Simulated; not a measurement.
# LaAg (Pm-3m): a soft mode frozen in, part 3 of 3

Which phase does LaAg (Pm-3m) fall into along its unstable mode, and how much energy does it gain?

DFT PBEsol, scalar-relativistic, plane waves, PAW; PAW set soft_1.

So far. Step 5 (Energy along the mode, all amplitudes (two of the runs …): The lowest of the steps tried is at 0.22 Å, 2.85 meV/atom below the parent; the bottom of the well need not coincide with a step. Step 7 (The new phase in its own primitive cell): The largest force component left is 0.083 meV/Å and the pressure is -0.002 GPa, within the tolerances set. The cell now holds 25.51 Å³/atom. The relaxed cell has a, b, c = 4.939, 3.759, 5.496 Å (conventional setting).

## Step 8: Modes of the new phase, k-mesh 8×12×8

A relaxed structure may still be a saddle point, so its zone-centre modes are computed. No field response is asked, since the mesh shows no gap.

Contents of input.yaml:

```yaml
crystal:
  lattice:
    - [4.9386439725, 0.0, 0.0]
    - [0.0, 3.7592380796, 0.0]
    - [0.0, 0.0, 5.4957417101]
  atoms:
    - { symbol: La, position: [0.25, 0.5, 0.7041132393] }
    - { symbol: La, position: [0.75, 0.5, 0.2958867607] }
    - { symbol: Ag, position: [0.25, 0.0, 0.1722751416] }
    - { symbol: Ag, position: [0.75, 0.0, 0.8277248584] }
kpoints:
  mp_grid: { grid: [8, 12, 8] }
hamiltonian:
  xc: pbesol
  pseudopotentials: { kind: paw, paw: { folder: soft_1 }, xc_functional: pbe }
scf:
  occupations: { method: methfessel_paxton, width: 0.2 }
output:
  eigenvalues: true
phonons:
  method: dfpt
```

The run is started by

```
dft run input.yaml --threads 4 --pin off --max-ram 10240MiB --backend cpu --events-out ev --progress --plain --runs-dir out
```

Numbers of over 12 decimals in the logs are rounded to 6 here.

What it wrote:

```text
zone centre: on kpoints.mp_grid the ground state, and the responses unless they are solved on pairs of k-points, stand on 175 of the mesh's 768 k-points, reduced under 4 symmetry operations, with k and −k counted as one. Each operation leaves every solved displacement unchanged or reverses it
[...]
Crystal: 4 atoms, lattice volume = 102.031 Å³
Basis set: ecut = 420 eV, 1995 PW (Γ), exchange–correlation on 72×54×80 points (8 copies of the dense FFT grid, shifted against one another)
Bands: 36, of which v1, the nominal top of the filled ones, is band 30 counted from 1 (29 counted from 0)
Symmetry: 8 space group operations
k-points: 175 of 768 (irreducible under 4 space group operations, time reversal used)
[...]
SCF iter   1: F=—  HF=-27380.778771 eV  |F-HF|=—  |Δ(HF+E_count)|=         —  Δρ=2.84e-1  dr2=1.51e2  ethr=3.10e-3  ⟨swp⟩=5.8  Hψ=76851  notcnv=0
[...]
SCF iter  14: F=-27368.508146 eV  HF=-27368.508146 eV  |F-HF|=0.00e0  |Δ(HF+E_count)|=  2.55e-11  S|Δr|=    0.00e0  Δρ=4.47e-8  dr2=2.96e-12  ethr=1.00e-12  ⟨swp⟩=13.2  Hψ=44952  notcnv=0
SCF 1 converged in 14 iterations: F = -27368.508146 eV  dr2 = 2.96e-12
[...]
DFPT response loops at Γ: preconditioner auto → Kerker (q_TF=auto, 2.497 Å⁻¹) (partly filled bands, converged f_vac=0.000); β = 1.00, the filter's whole step (`scf.mixing.beta` (0.50) is not read by the response loops under this deck's `scf.mixing.preconditioner`; to damp them name `kerker` or `kerker_dos`, under which they read `scf.mixing.beta`, and type it under 1.00, their step now; both keys bind the ground state too); Broyden in place of MSR1
SCF converged after 14 iterations
[...]
Free energy (F): -27368.508146 eV
[...]
Internal energy: -27368.510005 eV  (E = F + TS)
E sigma→0 (E₀):  -27368.508611 eV
Entropy (-TS):   0.001859 eV (0.465 meV/atom)
Fermi energy:    13.832878 eV
[...]
--- Band table (eV; the first three rows and the last of 175) ---
  k-point 0: bands = [... 26 lower, 9.6154, 11.3224, 13.5751, 13.7742, 14.8733, 14.9258, 15.1512, 15.4904, ... 20 higher]
  k-point 1: bands = [... 26 lower, 9.5974, 11.3112, 13.6536, 13.7005, 14.5008, 15.1578, 15.1754, 15.4957, ... 20 higher]
  k-point 2: bands = [... 26 lower, 9.5515, 11.2409, 13.4363, 13.8845, 14.2389, 15.0203, 15.2237, 15.4588, ... 20 higher]
  k-point 174: bands = [... 26 lower, 11.0714, 11.0714, 13.9775, 13.9775, 14.7026, 14.7026, 15.3679, 15.3679, ... 20 higher]
--- Phonons (Γ-DFPT): 6 representative perturbations + reference, on 175 of 768 k-points (Σ response iterations 19) ---
  k mesh reduced under 4 symmetry operations, with k and −k counted as one. Each operation leaves every solved displacement unchanged or reverses it
  ASR residual: 1.178e-4 → 0.000e0 eV/Å²; symmetrization residual: 9.448e-6 eV/Å²
  ASR residual per site (eV/Å²): 9.55e-5 9.55e-5 1.18e-4 1.18e-4
  Γ frequencies (cm⁻¹): 0.00 0.00 0.00 44.85 55.70 75.96 89.87 102.83 105.15 109.82 112.56 116.75
  non-analytic LO–TO correction: not included (Born effective charges unavailable; polar crystals: no LO–TO splitting at Γ)
```

It took 2.3 min on 4 threads of Arm Neoverse V2, shared host; peak memory 2.6 GiB; 9 min of CPU time.

Numbers from this step:

* sum-rule residual before enforcement: 1.18e-4 eV/Å²
* point group: mmm
* highest optical mode at the zone centre (no LO-TO term): 116.8 cm⁻¹
* lowest optical zone-centre mode: 44.85 cm⁻¹

Patterns of degenerate modes are one choice out of their space. The modes at Γ (shares of kinetic energy by element, %):

```csv
mode,frequency (cm⁻¹),symmetry,La %,Ag %
1,0.0,acoustic,56,44
2,0.0,acoustic,56,44
3,0.0,acoustic,56,44
4,44.9,B2g,53,47
5,55.7,B3g,87,13
6,76.0,Ag,44,56
7,89.9,B3g,13,87
8,102.8,Ag,56,44
9,105.2,B1u,44,56
10,109.8,B2u,44,56
11,112.6,B3u,44,56
12,116.8,B2g,47,53
```

Displacements in mode 4 (44.9 cm⁻¹), the largest set to 1:
```
La1 -0.94  0.00  0.00
La2  0.94  0.00  0.00
Ag3  1.00  0.00  0.00
Ag4 -1.00  0.00  0.00
```

Displacements in mode 12 (116.8 cm⁻¹), the largest set to 1:
```
La1 -0.82  0.00  0.00
La2  0.82  0.00  0.00
Ag3 -1.00  0.00  0.00
Ag4  1.00  0.00  0.00
```

Before it was imposed, the acoustic sum rule was missed by 1.2e-4 eV/Å². Small misses are needed for a sound result but don't prove that mesh and cutoff are converged. The lowest optical mode is real, 44.9 cm⁻¹.

## Step 9: The phases reached

The phases reached along the modes that were followed are set side by side.

Energies are those of the first relaxation, on the mesh of the frozen mode; space group, volume and gap are those of the last relaxation. Phases, by row:

| mode frozen in | space group | energy from parent (meV/atom) | volume (Å³/atom) | gap on mesh (eV) | lowest zone-centre optical mode (cm⁻¹) | largest shift (Å) |
| --- | --- | --- | --- | --- | --- | --- |
| parent | Pm-3m | 0 | 26.42 | 0 | – | – |
| q = (0, -0.5, -0.5), 23i cm⁻¹ | Pmma | -15.24 | 25.51 | 0 | 44.9 | 0.427 |
| q = (0, -0.5, -0.5), 23i cm⁻¹ | Cmmm | -7.48 | 25.84 | 0 | 32.2 | 0.313 |
| q = (0, -0.5, -0.5), 23i cm⁻¹ | Pmma | -15.24 | 25.51 | 0 | 44.9 | 0.427 |

## Step 10: Results

| Item | Value |
| --- | --- |
| unstable mode of the parent | q = (0, -0.5, -0.5), 23i cm⁻¹ |
| depth at the lowest point sampled | 2.85 meV/atom |
| largest atomic shift at that point | 0.22 Å |
| space group reached (within 0.01 Å) | Pmma |
| energy gained over the parent (first relaxation, on the mesh of the frozen mode) | 15.2 meV/atom |
| volume per atom, phase reached | 25.5 Å³ |
| lowest optical zone-centre mode, phase reached | 44.9 cm⁻¹ |
| highest optical mode at the zone centre (no LO-TO term), phase reached | 117 cm⁻¹ |

**Reading.** Along this mode the structure falls into Pmma, 15.2 meV/atom below the parent. At the parent's cell the well is 2.849 meV/atom deep on the steps tried, with its lowest point at a shift of 0.22 Å. Relaxing atoms and cell changes the gain by +12.39 meV/atom against the lowest step (energies at zero smearing). Most of the total comes from this relaxation. The new phase has no imaginary mode at the zone centre of its cell; other wavevectors were not checked. Of the 3 patterns followed to their end from this parent, this one reaches the lowest energy. Each path keeps the symmetry of its pattern, so a lower phase may lie along a pattern not tried. With no gap, or one that is small against the smearing, the frequencies hang on the k mesh and the smearing, most of all near Kohn anomalies. Spin-orbit coupling is left out, which can matter for the heavy elements here. The PAW files were made for PBE and serve the other functionals too. A phonon run warned that its eigensolver left some bands unconverged in a pass.

[Logs are printed without paths, hosts, clocks, repeated set-up lines and the standing remarks that a program may print on its own settings, such as how far it seeks lower states.]

[Hosts, paths, dates, database ids (printed as entryN), source tags and the programs' standing remarks are cut or masked in the printed files.]
